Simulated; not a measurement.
In doubt: masses and optical values from hybrid runs of this build are listed as unsure (in some of the runs), which bears on the screening that GW takes from such a start.

Two G0W0 runs on KLaMgWO6 (F-43m).

```xyz
10
Lattice="0.0000 3.9964 3.9964 3.9964 0.0000 3.9964 3.9964 3.9964 0.0000" Properties=species:S:1:pos:R:3 pbc="T T T"
K     5.9947    5.9947    5.9947
La    1.9982    1.9982    1.9982
Mg    0.0000    0.0000    0.0000
W     3.9964    3.9964    3.9964
O     2.0552    3.9964    3.9964
O     5.9377    3.9964    3.9964
O     3.9964    3.9964    5.9377
O     3.9964    3.9964    2.0552
O     3.9964    2.0552    3.9964
O     3.9964    5.9377    3.9964
```

The cell and positions are those that the Materials Project relaxed with its own functionals (PBE, PBE+U or r2SCAN), kept fixed. Spin-orbit coupling is left out unless a run names it.

The first (start HSE06, 4×4×4 mesh, 700 empty bands, screening to 180 eV, PAW set soft_1 files; 1 × NVIDIA H100 80GB HBM3 (shared by 6 runs) with 2 threads of AMD EPYC 7R13 (Zen 3), shared host) gave, on its mesh: starting gap 3.99 eV, G0W0 gap 4.59 eV, RPA ε∞ (mean) 3.68, 83 s.

The second gave: starting gap 2.52 eV, G0W0 gap 4.42 eV, RPA ε∞ (mean) 4.67, 52 s.

What was changed in the input? Choose among start, files, mesh, bands and cutoff, frequency model or another key.

Changed: start from HSE06 to PBE and frequency model from contour deformation to plasmon pole. A jump of this size in the start, with ε∞ moving the other way, marks another functional. Other changes could give like numbers; this is the one that was made.

Limits: not at the basis limit; f levels unsure; no spin-orbit coupling.

[Paths, hosts, dates, memory and timing lines, banners, echoed tables and standing remarks are left out of the program output.]

[Logs are printed without paths, hosts, clocks, repeated set-up lines and the standing remarks that a program may print on its own settings, such as how far it seeks lower states.]

[Runs of the session that timed out or met a known fault of the program may be left out.]

[Cells called generated may have been cut or substituted from an entry of the Crystallography Open Database or the Materials Project.]

[Hosts, paths, dates, database ids (printed as entryN), source tags and the programs' standing remarks are cut or masked in the printed files.]
